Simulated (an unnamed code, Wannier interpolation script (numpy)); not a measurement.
# ZrTi: Hall response under strain, part 2 of 2

How sensitive is the Hall response of ZrTi to the lattice?

unnamed code; PBE, plane waves, spinors with spin–orbit coupling; Wannier interpolation.

So far. Step 7 (Berry-phase sums): The model follows the run's bands within 1.5 eV of the Fermi energy to 29 meV r.m.s. and 158 meV at worst, inside the 50 and 400 meV that were set as limits. Step 7 (Berry-phase sums): On the meshes from coarse to fine the spin Hall component z:xy at 100 K reads 73, 113 and 88 (hbar/e) S/cm. The last step changes it by about 28 %, so the sum is not converged.

## Step 8: Self-consistent run, the unnamed code

Level of this step: PBE plane-wave DFT on spinors with spin-orbit coupling, PAW potentials (unnamed code).

The cell is changed (volume strain +0.060, counted from the unstrained cell), and the chain is run anew.

The cell differs from the one that the last finished run ended in (a 2.994 → 3.173 Å, b 2.994 → 3.173 Å, c 4.534 → 4.280 Å).

input.yaml

```yaml
crystal:
  lattice:
    - [3.17296883, 0.0, 0.0]
    - [0.0, 3.17296883, 0.0]
    - [0.0, 0.0, 4.28009502]
  atoms:
    - { symbol: Zr, position: [0.5, 0.5, 0.5] }
    - { symbol: Ti, position: [0.0, 0.0, 0.0] }
kpoints:
  mp_grid: { grid: [7, 7, 5] }
  band_path:
    path:
      - [0.0, 0.0, 0.0]
      - [0.0, 0.5, 0.0]
      - [0.5, 0.5, 0.0]
      - [0.0, 0.0, 0.0]
      - [0.0, 0.0, 0.5]
      - [0.0, 0.5, 0.5]
    npoints: 15
scf:
  occupations: { method: fermi_dirac, width: 0.05 }
  n_extra_bands: 30
  max_iter: 120
hamiltonian:
  xc: pbe
magnetization:
  noncollinear: true
  spin_orbit: true
output:
  write_bands: true
  eigenvalues: true
checkpoint:
  write: ck
```

Run with:

```console
dft run input.yaml --threads 2 --pin off --max-ram 5120MiB --backend cpu --events-out ev --progress --plain --runs-dir out
```

Numbers of over 12 decimals in the logs are rounded to 6 here.

Log:

```text
[...]
Crystal: 2 atoms, lattice volume = 43.091 Å³
Basis set: ecut = 420 eV, 839 PW (Γ)
Bands: 54, of which v1, the nominal top of the filled ones, is band 24 counted from 1 (23 counted from 0)
Symmetry: 16 space group operations + 16 with time reversal
[...]
k-points: 30 of 245
Projection manifold: j_resolved (fully-relativistic pseudo-atomic orbitals)
[...]
k-point 0: bands = [... 20 lower, 10.8343, 10.8343, 13.3767, 13.3767, 13.4038, 13.4038, 13.7997, 13.7997, ... 26 higher]
  k-point 1: bands = [... 20 lower, 11.0458, 11.0458, 13.4147, 13.4147, 13.5478, 13.5478, 13.5812, 13.5812, ... 26 higher]
  k-point 2: bands = [... 20 lower, 11.6331, 11.6331, 12.5755, 12.5755, 13.7626, 13.7626, 13.9909, 13.9909, ... 26 higher]
  k-point 29: bands = [... 20 lower, 11.6668, 11.6668, 11.7465, 11.7465, 12.6595, 12.6595, 12.8265, 12.8265, ... 26 higher]
[key lines of the parts left out:]
SCF converged after 9 iterations
Magnetization: |M| = 0.0000 μB,  M = (+0.0000, +0.0000, +0.0000) μB
Free energy (F): -6684.226287 eV
Fermi energy:    12.683441 eV
```

Elapsed: 16 s, on 2 threads of Arm Neoverse V2, shared host; peak memory 0.52 GiB.

Read from the output:

```
Fermi energy : 12.68 eV
```

The run, held to time reversal, converged; its Fermi energy lies at 12.68 eV on this program's zero.

## Step 9: Wannier functions

The Wannier step is made anew for this run.

Trial orbitals: Zr 5s, Zr 5p, Zr 4d, Ti 4s, Ti 4p and Ti 3d (36 spinor functions). The windows are counted from the Fermi energy of the run before: outer to 32.1 eV above it, frozen to 3.0 eV.

input.yaml, the sections that differ from step 8:

```yaml
kpoints:
  mp_grid: { grid: [7, 7, 5] }
checkpoint:
  read: ck
output:
  wannier:
    kmesh: [4, 4, 3]
    projections:
      - { species: Zr, l: s, shell: 5 }
      - { species: Zr, l: p, shell: 5 }
      - { species: Zr, l: d, shell: 4 }
      - { species: Ti, l: s, shell: 4 }
      - { species: Ti, l: p, shell: 4 }
      - { species: Ti, l: d, shell: 3 }
    seedname: w
    disentanglement:
      window: [6.91, 44.81]
      frozen_window: [6.91, 15.68]
      conv_tol: 1.0e-07
      mix: 0.5
    minimise: true
    conv_tol: 1.0e-05
    max_iter: 1500
    write_tb: true
# crystal, scf, hamiltonian, magnetization: as in step 8
```

Log:

```text
[...]
Crystal: 2 atoms, lattice volume = 43.091 Å³
Basis set: ecut = 420 eV, 839 PW (Γ)
Bands: 54, of which v1, the nominal top of the filled ones, is band 24 counted from 1 (23 counted from 0)
Symmetry: 16 space group operations + 16 with time reversal
[...]
k-points: 30 of 245
Projection manifold: j_resolved (fully-relativistic pseudo-atomic orbitals)
[...]
k-point 2: bands = [... 20 lower, 11.6332, 11.6332, 12.5756, 12.5756, 13.7626, 13.7626, 13.9910, 13.9910, ... 26 higher]
  k-point 29: bands = [... 20 lower, 11.6669, 11.6669, 11.7465, 11.7465, 12.6595, 12.6595, 12.8265, 12.8265, ... 26 higher]
Wannier search: line search 1 of at most 1500: gauge-dependent spread (as the search counts it) 22.9661582 Å², largest recent change 7.7e0 Å² and fall left 8.3e-2 Å² against conv_tol 1.0e-5 Å², 0 stops escaped
[key lines of the parts left out:]
SCF converged after 3 iterations
Magnetization: |M| = 0.0000 μB,  M = (+0.0000, +0.0000, +0.0000) μB
Free energy (F): -6684.226287 eV
Fermi energy:    12.683466 eV
```

Run time: 39 s. Hardware: 2 threads; peak memory 0.67 GiB.

This step gave:

```
gauge-invariant spread                         : 36.09 Å²
total spread                                   : 44.98 Å²
line searches of the spread                    : 40
subspace iterations                            : 343
mean miss of frozen states between mesh points : 0.006171 eV
```

## Step 10: Berry-phase sums

The script again builds its own model from the overlaps and sums it.

berry.in

```
seed = w
model = projections
fermi_energy = 12.68344
temperature = 100
threads = 2
electrons = 8
meshes = 16 16 12  36 36 27  56 56 42
reduce_mesh = true
outer_window = 6.91 44.68
frozen_window = 6.91 15.68
subspace_iterations = 15
spread_steps = 150
start = atomic
l_leaves_out = 2 5  # p shells of the metals
broadening = 0.1
bands_file = bands.tsv
path = 0 0 0  0 0.5 0  0.5 0.5 0  0 0 0  0 0 0.5  0 0.5 0.5
check_window = 1.5
```

Run with:

```console
python berry.py berry.in
```

Log:

```text
Wannier interpolation of Berry-phase quantities

 bands 88, functions 36, k-points 48 (4 4 3), neighbours 6
 states in the outer window: 62 to 70; frozen: 14 to 18
 subspace: Omega_I = 36.5186 A^2 after 15 iterations; least singular value of the projections 6.98e-02; spread descent 34 steps; share on the trial orbitals 0.9888
 total spread 59.5318 A^2
   n      centre (A)                     spread (A^2)
   1    1.5865    1.5865    2.1400     1.9907
   2    1.5865    1.5865    2.1400     1.9907
   3    1.5865    1.5865    2.1401     2.6313
   4    1.5865    1.5865    2.1400     2.6313
   5    1.5865    1.5865    2.1400     2.7061
   6    1.5865    1.5865    2.1400     2.7061
[...]
sums are averaged over 32 operations of the point group (16 with time reversal)
 Fermi level of the model for 8 electrons at 100 K: 12.6924 eV (+9 meV from the typed one)

 bands on the path within 1.5 eV of the Fermi level: miss against the run's own, r.m.s. 52.4 meV, largest 382 meV (1260 levels)
 model ready after 7 s

 anomalous Hall conductivity at the Fermi level (S/cm)
   mesh            T = 0: yz          zx          xy    |  T: yz          zx          xy       seconds   points summed
   16   16   12          0.0         0.0         0.0  |         0.0         0.0         0.0       4.8      3072
   36   36   27          0.0         0.0         0.0  |         0.0         0.0         0.0       5.1      3600
   56   56   42          0.0         0.0         0.0  |         0.0         0.0         0.0      25.7     13824
 mesh 16 16 12: spin Hall z:xy x:yz y:zx     -14.4     153.9     156.6; orbital    3029.4    3448.2    3441.6; Nernst   0.000   0.000   0.000
 mesh 36 36 27: spin Hall z:xy x:yz y:zx     -82.1      68.3      65.3; orbital    3083.0    3406.8    3393.1; Nernst   0.000   0.000   0.000
 mesh 56 56 42: spin Hall z:xy x:yz y:zx     -63.3      74.1      70.3; orbital    3087.0    3375.5    3400.7; Nernst   0.000   0.000   0.000
 largest part removed by the averaging on the shifted mesh 16 16 12 (noise of model and mesh): ahc 0, shc 94, ohc 523

 at the Fermi level, T = 100 K: states below 7.996, density of states 3.610 /eV a cell
[...]
plasma energies xx yy zz (eV):    5.635    5.635    4.910
[...]
spin Hall conductivity ((hbar/e) S/cm); rows current, columns field
   x         0.0        0.0        0.0
             0.0        0.0       74.1
             0.0      -70.3        0.0
   y         0.0        0.0      -74.1
             0.0        0.0        0.0
            70.3        0.0        0.0
   z         0.0      -63.3        0.0
            63.3        0.0        0.0
             0.0        0.0        0.0
 orbital (atom-centred) Hall conductivity ((hbar/e) S/cm); rows current, columns field
   x         0.0        0.0        0.0
             0.0        0.0     3375.5
             0.0    -3400.7        0.0
   y         0.0        0.0    -3375.5
             0.0        0.0        0.0
          3400.7        0.0        0.0
   z         0.0     3087.0        0.0
         -3087.0        0.0        0.0
             0.0        0.0        0.0
[...]
done after 43 s
```

Elapsed: 43 s, on 2 threads; peak memory 0.29 GiB; 81 s of CPU time.

The model misses the run's bands near the Fermi energy by more than 50 meV r.m.s. or 400 meV, so its sums are not taken as properties.

Numbers from this step:

- least singular value of the projections: 0.06980
- miss along the path near the Fermi energy, r.m.s.: 0.05243 eV
- miss along the path near the Fermi energy, largest: 0.3818 eV

## Step 11: Side by side

```
                run  spin Hall conductivity ((hbar/e) S/cm)  miss along the path near the Fermi energy, r.m.s. (eV)  core-minutes
         unstrained                                     -36                                                  0.0275           4.0
axial strain +0.080                                      88                                                  0.0292           4.1
```

The runs together, line z:xy. The spin Hall conductivity, z:xy by shift of the Fermi energy, zero at the neutral filling; values in (hbar/e) S/cm:

```
shift of the Fermi energy (eV)  unstrained  axial strain +0.080
                         -1.50        81.4                 34.6
                         -1.40          98                  118
                         -1.35         129                  155
                         -1.25         635                  278
                         -1.20         715                  342
                         -1.10         121                  246
                         -1.00        36.7                  144
                         -0.95        41.4                  130
                         -0.85        34.3                 34.5
                         -0.75        32.2                 40.4
                         -0.70        71.2                 51.8
                         -0.60        30.8                 52.5
                         -0.55        -2.7                 49.4
                         -0.45        -179                 51.2
                         -0.35       -53.5                -34.8
                         -0.30          20                -23.4
                         -0.20        46.8                 41.6
                         -0.10        -8.7                  113
                         -0.05       -28.6                  122
                          0.00       -36.5                 88.5
                          0.05       -37.6                 76.6
                          0.10       -26.8                 19.7
                          0.20         -16                 -4.7
                          0.30          65                -26.7
                          0.35        57.7                -13.4
                          0.45       -21.5                  117
                          0.55        -166                -39.4
                          0.60        -329                 -129
                          0.70        -306                 -180
                          0.75        -371                 -272
                          0.85        -424                 -491
                          0.95        -445                 -500
                          1.00        -560                 -592
                          1.10        -525                 -484
                          1.20        -520                 -490
                          1.25        -408                 -367
                          1.35         -27                 -313
                          1.40       -36.4                 -294
                          1.50        -164                 -413
```

The three components z:xy, x:yz and y:zx, in (ħ/e) S/cm:

```
                run  z:xy  x:yz  y:zx
         unstrained   -36   160   151
axial strain +0.080    88   108   118
```

## Step 12: What came out

| Item | Value |
| --- | --- |
| spin Hall conductivity z:xy, unstrained | -36 (hbar/e) S/cm, in doubt |
| spin Hall conductivity z:xy, axial strain +0.080 | 88 (hbar/e) S/cm, in doubt |

What this shows: The component that moves most, z:xy, spans -36 to 88 (ħ/e) S/cm over the 2 runs whose values stand. Atoms moved with the cell and were not relaxed. In doubt for unstrained: the spin Hall value (not converged in the mesh). In doubt for axial strain +0.080: the spin Hall value (not converged in the mesh). Axial strain changes the main axis by the stated share at fixed volume. Only the intrinsic part is computed; wherever there are carriers, scattering adds side-jump and skew parts of either sign. The cell comes from a database of computed structures and need not be a phase that has been made.

[Logs and program files are shortened in this print: banners, set-up blocks, solver, clock and traceback lines can be left out without a mark of their own.]

[Logs are printed without paths, hosts, clocks, repeated set-up lines and the standing remarks that a program may print on its own settings, such as how far it seeks lower states.]

[Hosts, paths, dates, database ids (printed as entryN), source tags and the programs' standing remarks are cut or masked in the printed files.]

[Where a cell is said to come from a database of computed structures, the database is the Materials Project.]

[Lattice constants of own cells that a recipe calls measured were typed without a cited source.]
